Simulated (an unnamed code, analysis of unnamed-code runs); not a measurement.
## SiC (P6_3mc): C_Si-V_C (Si site 1) axial, q = +1

One charge state (+1) of a complex in SiC (P6_3mc), run in a cell of 256 host atoms with 1 site emptied and 1 C put on a site of the host.

Method: plane-wave PAW DFT, PBE; relaxation and single points of a defect supercell at fixed charge in a uniform background, in the unnamed code.

### 1. The structure

The cell holds 255 atoms: 127 Si and 128 C. Cell: a = 12.377 Å, b = 12.377 Å, c = 20.258 Å, α = 90.0°, β = 90.0°, γ = 120.0°. It derives from SiC (space group P6_3mc). Nearest the centre at fractional (0.500, 0.500, 0.547): C164 at 0.95 Å, C104 at 2.38 Å, C168 at 2.38 Å, C88 at 2.38 Å, Si154 at 2.39 Å, Si170 at 2.39 Å, Si90 at 2.39 Å, Si100 at 3.24 Å. The cell carries charge +1.

The host's dielectric constants go in as inputs: (7.02, 7.02, 7.32) for the electrons alone, (10.34, 10.34, 11.03) with the ions, computed on the host (DFPT, PBE).

The cell's shortest repeat is 12.4 Å.

The total moment is held at 1 μB.

### 2. Relaxation, PBE

Random displacements of about 0.05 Å break the site symmetry at the start, so that the relaxation can reach a distorted minimum if there is one. Forces are taken at the zone centre alone. The cell holds 1 electron fewer than the neutral one, with a uniform background that keeps it neutral on the whole. The electron count is odd, so at least one spin is unpaired; this run locks the moment at 1 μB.

Contents of qp1_M1.relax_smeared/input.yaml:

```yaml
crystal:
  lattice:
    - [3.09413765, 3.0e-08, 0.0]
    - [-1.54706885, 2.67960179, 0.0]
    - [0.0, 0.0, 10.12919871]
  atoms:
    - { symbol: Si, position: [0.0, 0.0, 0.49984858] }
    - { symbol: Si, position: [0.33333333, 0.66666667, 0.24990381] }
    - { symbol: Si, position: [0.66666667, 0.33333333, 0.74990381] }
    - { symbol: Si, position: [0.0, 0.0, 0.99984858] }
    - { symbol: C, position: [0.0, 0.0, 0.18730338] }
    - { symbol: C, position: [0.0, 0.0, 0.68730338] }
    - { symbol: C, position: [0.33333333, 0.66666667, 0.43794423] }
    - { symbol: C, position: [0.66666667, 0.33333333, 0.93794423] }
  supercell: [4, 4, 2]
  defects: [{ substitution: { at: 163, symbol: C } }, { vacancy: 172 }]
total_charge: 1
basis:
  ecutwfc: 420
  xc_grid: 2
hamiltonian:
  xc: pbe
kpoints:
  mp_grid: { grid: [1, 1, 1] }
magnetization:
  spin_polarized: true
  initial_magnetization: 1
  spin_locking: { lock_magnetization: hard }
scf:
  occupations: { method: fermi_dirac, width: 0.01 }
  max_iter: 60
output:
  forces: true
  charged_corrections:
    epsilon: [7.02, 7.02, 7.32]
    static_epsilon: [10.34, 10.34, 11.03]
    defect_position: [0.5, 0.5, 0.546788]
relax:
  f_tol: 0.01
  max_steps: 80
  random_displacement: { amplitude: 0.05, seed: 7158 }
checkpoint:
  write: "../qp1_M1.relax_smeared.run"
  compress: false
  write_wavefunctions: true
  write_every: 100000
```

Run with:

```
$ dft run input.yaml --threads 12 --pin off --max-ram 56524MiB --backend cuda --events-out ev --progress --plain --runs-dir out
```

Numbers of over 12 decimals in the logs are rounded to 6 here.

The log of the run:

```text
[... repeated set-up lines and file paths are left out, and long positions are rounded to six places ...]
Engine: dft, aarch64-unknown-linux-gnu
Pseudopotentials: kind: paw
Pseudopotential: Si, paw, valence charge 4, recommended cutoff 420 eV (normal), Si.paw
Pseudopotential: C, paw, valence charge 4, recommended cutoff 420 eV (normal), C.paw
Functional definition: PBE
  parameter kappa = 0.804
  parameter beta = 0.066725
  exchange = pbe_x(kappa = kappa, mu = beta*pi^2/3)
  correlation = pbe_c(beta = beta)
[...]
Crystal: 255 atoms, lattice volume = 2687.416 Å³
Basis set: ecut = 420 eV, 52633 PW (Γ), exchange–correlation on 180×180×288 points (8 copies of the dense FFT grid, shifted against one another)
Bands: 765, of which v1, the nominal top of the filled ones, is band 510 counted from 1 (509 counted from 0)
Symmetry: 1 space group operations
k-points: 1
Non-local potential: Si, projectors of the file, l = 0: 2, l = 1: 2, l = 2: 2
Non-local potential: C, projectors of the file, l = 0: 2, l = 1: 2, l = 2: 1
PAW form: soft (Blöchl's): semilocal exchange-correlation on the pseudo side does not see the compensation charge
PAW one-centre angular grid: Si, 110 points (default); XC on 64 Gauss nodes
PAW one-centre angular grid: C, 110 points (default); XC on 64 Gauss nodes
Initial density: superposition of atomic densities (chi_scale 0.1, normalization cell)
Starting moments: Σ|m| = 1 μB on 255 of 255 sites
Initial wavefunctions: pseudopotential atomic-orbital guess
[...]
Functional: x = pbe(κ = 0.804, μ = 0.219515), c = pbe(β = 0.066725)
SCF iter   1: F=—  HF=-113137.608899 eV  |F-HF|=—  |Δ(HF+E_count)|=         —  Δρ=7.57e-2 (↑7.56e-2 ↓7.57e-2)  dr2=7.67e2  dr2_m=1.60e-1  M=1.000 μB ∫|m|=1.018 μB  β_m=0.30  ethr=3.10e-3  ⟨swp⟩=5.0  Hψ=6298  notcnv=0  defer=452
preconditioner: auto → Resta (q_TF=auto, 2.321 Å⁻¹)  ε∞=4.2  [insulator: Δε(μ)=1.209 eV  Ē_g=12.691 eV  σ=0.010 eV  W_gap=1.00  n_scr=572 (ndim 8)  ℏωp=22.9 eV  f_vac=0.000  D(μ)=0.00/eV (n_scr^D=0)  ε∞_Penn≈4.2]
spin=Collinear: Resta preconditioning applied to the charge; magnetization (m = ρ↑ − ρ↓) channel mixes plain (no charge-response kernel on spin).
SCF iter   2: F=—  HF=-112973.105171 eV  |F-HF|=—  |Δ(HF+E_count)|=    1.65e2  Δρ=4.17e-2 (↑4.17e-2 ↓4.17e-2)  dr2=2.29e2  dr2_m=1.13e-1  M=1.000 μB ∫|m|=1.023 μB  β_m=0.47  ethr=3.10e-3  ⟨swp⟩=3.0  Hψ=2805  notcnv=0  defer=494
[...]
SCF iter  11: F=-112907.917118 eV  HF=-112907.917119 eV  |F-HF|=5.11e-8  |Δ(HF+E_count)|=   2.55e-7  Δρ=1.00e-6 (↑9.33e-7 ↓1.00e-6)  dr2=1.06e-7  dr2_m=5.33e-9  M=1.000 μB ∫|m|=1.131 μB  ethr=4.49e-11  ⟨swp⟩=3.0  Hψ=2559  notcnv=0
SCF 1 converged in 11 iterations: F = -112907.917118 eV  dr2 = 1.06e-7
  greatest PAW one-centre occupation: 0.682 electrons in one spin orbital (limit 2), on the C atom at site 163 (counted from 0), in its partial waves of l = 0
relax step   1: F+E_penalty+E_count = -112907.91711847 eV  Δ(F+E_penalty+E_count) = +0.000e0 eV  max|allowed force component| = 2.960e0 eV/Å  Δτ_max = 0.0000 Å  (11 SCF iters, dr2 threshold 2.50e-6 eV, accepted)
[...]
Starting moments: Σ|m| = 1 μB on 255 of 255 sites; this step starts from the density that it was given
[...]
iter 1 solved again at ethr=2.12e-4 eV; its pass at ethr=3.10e-3 eV (dr2=2.16e0 eV) is discarded
SCF iter   1: F=—  HF=-112914.737720 eV  |F-HF|=—  |Δ(HF+E_count)|=         —  Δρ=4.25e-3 (↑4.25e-3 ↓3.85e-3)  dr2=2.16e0  dr2_m=6.35e-2  M=1.000 μB ∫|m|=1.128 μB  β_m=0.30  ethr=2.12e-4  ⟨swp⟩=1.5  Hψ=7318  notcnv=0  defer=389
SCF iter   2: F=—  HF=-112914.406252 eV  |F-HF|=—  |Δ(HF+E_count)|=   3.31e-1  Δρ=2.82e-3 (↑2.82e-3 ↓2.64e-3)  dr2=8.58e-1  dr2_m=3.34e-2  M=1.000 μB ∫|m|=1.125 μB  β_m=0.56  ethr=2.12e-4  ⟨swp⟩=2.5  Hψ=1813  notcnv=0  defer=389
[...]
SCF 2 converged in 7 iterations: F = -112914.211287 eV  dr2 = 1.03e-6
[...]
SCF 3 converged in 6 iterations: F = -112917.076408 eV  dr2 = 1.09e-5
[...]
SCF 4 converged in 6 iterations: F = -112917.209702 eV  dr2 = 6.53e-7
[...]
SCF 5 converged in 5 iterations: F = -112917.217746 eV  dr2 = 1.24e-6
[...]
SCF 6 converged in 6 iterations: F = -112917.219463 eV  dr2 = 5.80e-9
[...]
SCF 7 converged in 2 iterations: F = -112917.219463 eV  dr2 = 2.89e-9
[...]
SCF converged after 2 iterations
[...]
- { symbol: C, position: [0.833407, 0.166924, 0.219132] }
    - { symbol: C, position: [0.916704, 0.083629, 0.469063] }
    - { symbol: Si, position: [0.750056, 0.000222, 0.750140] }
    - { symbol: Si, position: [0.833413, 0.166919, 0.625034] }
    - { symbol: Si, position: [0.916744, 0.083591, 0.875111] }
    - { symbol: Si, position: [0.750099, 0.000309, 1.000056] }
    - { symbol: C, position: [0.749943, -1.44850677817715e-6, 0.593587] }
    - { symbol: C, position: [0.750059, 0.000228, 0.843710] }
    - { symbol: C, position: [0.833409, 0.166923, 0.719006] }
    - { symbol: C, position: [0.916743, 0.083592, 0.969087] }
    - { symbol: Si, position: [0.750077, 0.250254, 0.249810] }
    - { symbol: Si, position: [0.833494, 0.416926, 0.124961] }
    - { symbol: Si, position: [0.916750, 0.333611, 0.374784] }
    - { symbol: Si, position: [0.750042, 0.250296, 0.499646] }
    - { symbol: C, position: [0.750086, 0.250249, 0.093799] }
    - { symbol: C, position: [0.750079, 0.250251, 0.343758] }
    - { symbol: C, position: [0.833515, 0.416947, 0.219124] }
    - { symbol: C, position: [0.916705, 0.333523, 0.469062] }
    - { symbol: Si, position: [0.750058, 0.250276, 0.750141] }
    - { symbol: Si, position: [0.832587, 0.416298, 0.625089] }
    - { symbol: Si, position: [0.916742, 0.333591, 0.875112] }
    - { symbol: Si, position: [0.750099, 0.250233, 1.000057] }
    - { symbol: C, position: [0.749950, 0.250384, 0.593588] }
    - { symbol: C, position: [0.750059, 0.250272, 0.843711] }
    - { symbol: C, position: [0.833202, 0.417071, 0.718983] }
    - { symbol: C, position: [0.916742, 0.333593, 0.969087] }
    - { symbol: Si, position: [0.749942, 0.500194, 0.249512] }
    - { symbol: Si, position: [0.833459, 0.666952, 0.124865] }
    - { symbol: Si, position: [0.916168, 0.583641, 0.374764] }
    - { symbol: Si, position: [0.743406, 0.498793, 0.499128] }
    - { symbol: C, position: [0.750268, 0.500294, 0.093660] }
    - { symbol: C, position: [0.749708, 0.500189, 0.343554] }
    - { symbol: C, position: [0.833424, 0.666933, 0.219000] }
    - { symbol: C, position: [0.913431, 0.583152, 0.469215] }
    - { symbol: Si, position: [0.751158, 0.500996, 0.750731] }
    - { symbol: Si, position: [0.833664, 0.667059, 0.625266] }
    - { symbol: Si, position: [0.917033, 0.583727, 0.875238] }
    - { symbol: Si, position: [0.750263, 0.500279, 1.000047] }
    - { symbol: C, position: [0.747005, 0.500906, 0.593499] }
    - { symbol: C, position: [0.750185, 0.500354, 0.844051] }
    - { symbol: C, position: [0.833445, 0.666945, 0.719184] }
    - { symbol: C, position: [0.916866, 0.583642, 0.969122] }
    - { symbol: Si, position: [0.749943, 0.750189, 0.249513] }
    - { symbol: Si, position: [0.833494, 0.917012, 0.124963] }
    - { symbol: Si, position: [0.916161, 0.832969, 0.374767] }
    - { symbol: Si, position: [0.743407, 0.745057, 0.499137] }
    - { symbol: C, position: [0.750267, 0.750417, 0.093661] }
    - { symbol: C, position: [0.749705, 0.749958, 0.343555] }
    - { symbol: C, position: [0.833516, 0.917009, 0.219125] }
    - { symbol: C, position: [0.913429, 0.830724, 0.469216] }
    - { symbol: Si, position: [0.751146, 0.750602, 0.750725] }
    - { symbol: Si, position: [0.832559, 0.916698, 0.625088] }
    - { symbol: Si, position: [0.917027, 0.833743, 0.875237] }
    - { symbol: Si, position: [0.750259, 0.750425, 1.000046] }
    - { symbol: C, position: [0.746983, 0.746519, 0.593503] }
    - { symbol: C, position: [0.750184, 0.750271, 0.844049] }
    - { symbol: C, position: [0.833201, 0.916571, 0.718983] }
    - { symbol: C, position: [0.916865, 0.833664, 0.969121] }
```

It took 15 s on 1 × NVIDIA GB200 with 12 threads of Arm Neoverse V2, shared host; peak memory 3.6 GiB; 46 s of CPU time.

The steps of the relaxation:

```csv
step,energy less that of the first step (eV),largest force component (eV/Å)
1,0.0000,2.9597
3,-9.1593,1.6020
5,-9.3006,0.0526
7,-9.3023,0.0073
```

The atoms that moved most (Å, from the sites as typed, ahead of the random displacement, the mean shift of all atoms taken out):

```csv
atom,dx,dy,dz,length
C164,0.000,0.000,-0.382,0.382
C168,-0.201,-0.116,0.003,0.233
C104,0.201,-0.116,0.003,0.233
C88,0.000,0.233,0.003,0.233
Si84,0.023,0.072,-0.016,0.077
Si179,0.050,-0.056,-0.016,0.077
Si227,-0.073,-0.016,-0.016,0.077
Si148,-0.023,0.071,-0.016,0.077
```

The largest force component ends at 0.0073 eV/Å, within the tolerance of 0.01 eV/Å. The energy fell by 9.30 eV, counted from the randomly displaced start.

Neighbours of the ideal centre at the end:

```csv
atom,distance (Å)
C164,1.331
C88,2.210
C168,2.212
C104,2.213
Si90,2.438
Si154,2.439
Si170,2.441
Si148,3.169
Si84,3.169
Si227,3.171
Si100,3.172
Si243,3.173
Si179,3.174
C157,3.193
C93,3.193
C236,3.195
```

Among the atoms that came to bonding distance: C88–C164 1.57 Å (from 1.89); C104–C164 1.57 Å (from 1.89); C168–C164 1.57 Å (from 1.89).

### 3. Single point on the relaxed structure

Defect states can disperse in a cell of this size, so the energy is taken again at a 2×2×2 shifted mesh, on the relaxed structure. This run also reports how far each state near the gap is spread, and the spin density at the nuclei.

The sampling is now a 2×2×2 shifted mesh.

Contents of qp1_M1.point/input.yaml:

```yaml
crystal:
  checkpoint: "../qp1_M1.relax_smeared.run"
  host: checkpoint
total_charge: 1
basis:
  ecutwfc: 420
  xc_grid: 2
hamiltonian:
  xc: pbe
kpoints:
  mp_grid: { grid: [2, 2, 2], shift: [0.5, 0.5, 0.5] }
magnetization:
  spin_polarized: true
  initial_magnetization: 1
  spin_locking: { lock_magnetization: hard }
scf:
  occupations: { method: fermi_dirac, width: 0.01 }
  max_iter: 60
output:
  forces: true
  eigenvalues: true
  charged_corrections:
    epsilon: [7.02, 7.02, 7.32]
    static_epsilon: [10.34, 10.34, 11.03]
    defect_position: [0.5, 0.5, 0.546788]
  eigenstates: { localisation: true }
  populations: true
  efg: {}
checkpoint:
  read: "../qp1_M1.relax_smeared.run"
  write: "../qp1_M1.point.run"
  compress: false
  write_wavefunctions: false
  write_every: 100000
```

The log of the run:

```text
Warning: at least one further symmetry operation maps every atom of the structure, as the run holds it, onto an atom to within 2.80e-5 (fractional), and is not used: no operation is sought that the at [...]
crystal.checkpoint: the structure is that of <dir>, a `relax` run, at its step 7: its result, under pbe at a charge of 1 e; 255 atoms read, 0 with a starting moment; crystal.structure_sha256 for this  [...]
[...]
Crystal: 255 atoms, lattice volume = 2687.416 Å³
Basis set: ecut = 420 eV, 52633 PW (Γ), exchange–correlation on 180×180×288 points (8 copies of the dense FFT grid, shifted against one another)
[...]
SCF iter   1: F=—  HF=-112924.934820 eV  |F-HF|=—  |Δ(HF+E_count)|=         —  Δρ=1.22e-3 (↑1.22e-3 ↓1.22e-3)  dr2=1.61e-1  dr2_m=6.77e-5  M=1.000 μB ∫|m|=1.146 μB  β_m=0.30  ethr=1.47e-5  ⟨swp⟩=14.0  [...]
[...]
SCF iter   2: F=—  HF=-112924.907455 eV  |F-HF|=—  |Δ(HF+E_count)|=   2.74e-2  Δρ=7.53e-4 (↑7.53e-4 ↓7.52e-4)  dr2=5.52e-2  dr2_m=4.09e-5  M=1.000 μB ∫|m|=1.146 μB  β_m=0.50  ethr=1.47e-5  ⟨swp⟩=1.0   [...]
[...]
SCF 1 converged in 7 iterations: F = -112924.895190 eV  dr2 = 7.96e-8
[...]
SCF converged after 7 iterations
[...]
spilling = 0.009629 (of n_electrons = 1019.000000)
[...]
```

Elapsed: 47 s, on 1 × NVIDIA GB200 with 12 threads; peak memory 9.9 GiB.

Under PBE at a 2×2×2 shifted mesh the largest force component on this structure is 0.17 eV/Å, so it isn't at rest in these settings.

States next to the filling edge at the first k-point, on the run's own zero (eigenstates.tsv). The participation number counts the atoms that a state is spread over, of 255; bands count from 0.

```csv
spin,band,energy (eV),occupation,participation,largest share on,share
down,503,8.904,1.00,126.7,C117,0.02
down,504,8.921,1.00,143.4,C149,0.02
down,505,8.946,1.00,165.2,C144,0.01
down,506,8.966,1.00,163.7,C48,0.01
down,507,9.070,1.00,174.8,C55,0.01
down,508,9.131,1.00,128.0,C5,0.01
down,509,11.076,0.00,10.5,Si170,0.20
down,510,11.244,0.00,10.8,Si154,0.24
down,511,11.530,0.00,7.3,C164,0.35
down,512,12.069,0.00,208.0,Si107,0.01
down,513,12.110,0.00,222.6,Si10,0.01
up,504,8.916,1.00,138.7,C149,0.02
up,505,8.944,1.00,164.6,C144,0.01
up,506,8.965,1.00,163.2,C48,0.01
up,507,9.064,1.00,170.7,C55,0.01
up,508,9.130,1.00,127.7,C5,0.01
up,509,10.611,1.00,6.2,C164,0.38
up,510,11.058,0.00,10.5,Si90,0.20
up,511,11.224,0.00,10.7,Si154,0.24
up,512,12.061,0.00,211.7,Si105,0.01
up,513,12.107,0.00,223.8,Si10,0.01
up,514,12.177,0.00,174.2,Si148,0.01
```

Under PBE at the first k-point of a 2×2×2 shifted mesh, the highest filled state is spin up, spread over 6 of 255 atoms, and the lowest empty one, 0.45 eV above it, is spin up, spread over 10 of 255 atoms.

The largest moments in the atoms' spheres: C164 0.28, Si99 0.01, Si163 0.01, Si83 0.01, C95 0.01, C174 0.01 μB.

Contact couplings A = (2/3) μ0 ge μB gN μN ρs / (2S h), for each element's most abundant magnetic isotope:

```csv
atom,isotope,distance from the centre (Å),contact spin density (e/Å³),A (MHz)
C164,13C,1.33,0.689,114.8
Si163,29Si,3.93,0.510,-67.2
Si83,29Si,3.93,0.510,-67.1
Si99,29Si,3.93,0.509,-67.0
Si243,29Si,3.17,0.0944,-12.4
Si84,29Si,3.17,0.0943,-12.4
Si179,29Si,3.17,0.0926,-12.2
Si100,29Si,3.17,0.0925,-12.2
Si227,29Si,3.17,0.0924,-12.2
Si148,29Si,3.17,0.0923,-12.2
```

From the caveats of place-levels on the PBE run of this state at a 2×2×2 shifted mesh, each cut to its opening words:

- charge +1 (1 μB): it parts from the run at its places by a charge that spreads by about 2 Å along one vector (1.9 Å or more is wide), by its potential at epsilon [7.02, 7.02, [...]

### 4. Outcome

| Property | Result |
| --- | --- |
| charge | +1 |
| total moment | 1.00 μB, locked in the input |
| energy gained in the first finished relaxation of this state as set up | 9.30 eV, from the randomly displaced start |
| largest displacement from the ideal sites | 0.38 Å |
| atoms nearest to the centre | C 1.33, C 2.21, C 2.21, C 2.21, Si 2.44, Si 2.44, Si 2.44 Å |
| correction by place-levels, image charge and alignment (PBE) | 0.03 eV |
| highest filled state at the first k-point | spin up, spread over 6 of 255 atoms |
| lowest empty state at the first k-point | 0.45 eV above it, spin up, spread over 10 of 255 atoms |

What this shows: At charge +1 the cell relaxes by 9.30 eV from its start (a figure that depends in part on that start) in its first finished relaxation; after the last one (PBE) atoms stand up to 0.38 Å from the ideal sites; at the first k-point the highest filled state is spread over 6 of 255 atoms and the lowest empty one lies 0.45 eV above it. place-levels (PBE) holds charge +1 at 1 μB, and puts (+1/0) at 1.63 eV above the valence top, with a gap of 2.23 eV. The energy fell by 9.302 eV from the randomly displaced start; against the sites as typed, C164 ends farthest off, by 0.38 Å, once the mean shift is taken out. Against a neutral run at the same places, place-levels reads the difference in charge as wide (1.98 Å where it is widest against the cell, wide from 1.86 Å); the carrier so read can be that of either run. Limits: PBE makes the gap too small and tends to spread out bound carriers; force components of up to 0.17 eV/Å remain in a run at the final settings.

[Logs are printed without paths, hosts, clocks, repeated set-up lines and the standing remarks that a program may print on its own settings, such as how far it seeks lower states.]

[Hosts, paths, dates, database ids (printed as entryN), source tags and the programs' standing remarks are cut or masked in the printed files.]

[A defect's name tells the site on which it was built; relaxed atoms can leave that site.]

[For some hosts the program warned that the k-mesh of the response run may be too coarse for force constants and the static dielectric constant; such warnings are not shown here.]
